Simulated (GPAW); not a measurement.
Records of electronic-structure calculations.

```cif
data_snse2
_symmetry_space_group_name_H-M 'P 1'
_symmetry_Int_Tables_number 1
_cell_length_a 3.8872
_cell_length_b 3.8872
_cell_length_c 18.0557
_cell_angle_alpha 90.000
_cell_angle_beta 90.000
_cell_angle_gamma 120.000
_cell_volume 236.28
loop_
_atom_site_label
_atom_site_type_symbol
_atom_site_fract_x
_atom_site_fract_y
_atom_site_fract_z
_atom_site_occupancy
Se1 Se 0.33333 0.66667 0.58619 1
Sn2 Sn 0.00000 0.00000 0.50000 1
Se3 Se 0.66667 0.33333 0.41381 1
_calc_subject 'Angle-resolved view of monolayer T-SnSe2, strain +2 %'
_calc_method 'DFT, PBEsol, PAW datasets of GPAW, plane waves, scalar-relativistic'
_calc_program 'GPAW 26.7.0'
_calc_settings_of_one_run 'cutoff 420 eV, 12×12×1 k-mesh, Fermi-Dirac occupations, smearing width 0.02 eV, gpaw pw, DOS method Gaussian, spectral half width 0.08 eV, supercell matrix ([1, 0, 0], [0, 1, 0], [0, 0, 1]), weights of the smooth orbitals' Fourier coefficients, renormalised'
_calc_cost '2 runs, 2.2 min in all on 2 MPI ranks of Intel Xeon at 2.80GHz (Skylake/Cascade Lake), shared host (the runs of this entry)'
_calc_notes 'Spin–orbit coupling is left out, which matters for the heavy atoms here. The affinity uses the Kohn–Sham gap, which is too small, so the true affinity is lower and the true ionisation potential usually higher.'
_calc_ionisation_potential '6.20 eV'
_calc_electron_affinity_kohn_sham '5.35 eV'
```

[Logs are printed without paths, hosts, clocks, repeated set-up lines and the standing remarks that a program may print on its own settings, such as how far it seeks lower states.]

[Hosts, paths, dates, database ids (printed as entryN), source tags and the programs' standing remarks are cut or masked in the printed files.]

[Maps of the electrostatic potential energy from the unnamed code leave out the sawtooth potential of an applied field or a dipole correction, so their vacuum need not be flat; work functions include it.]
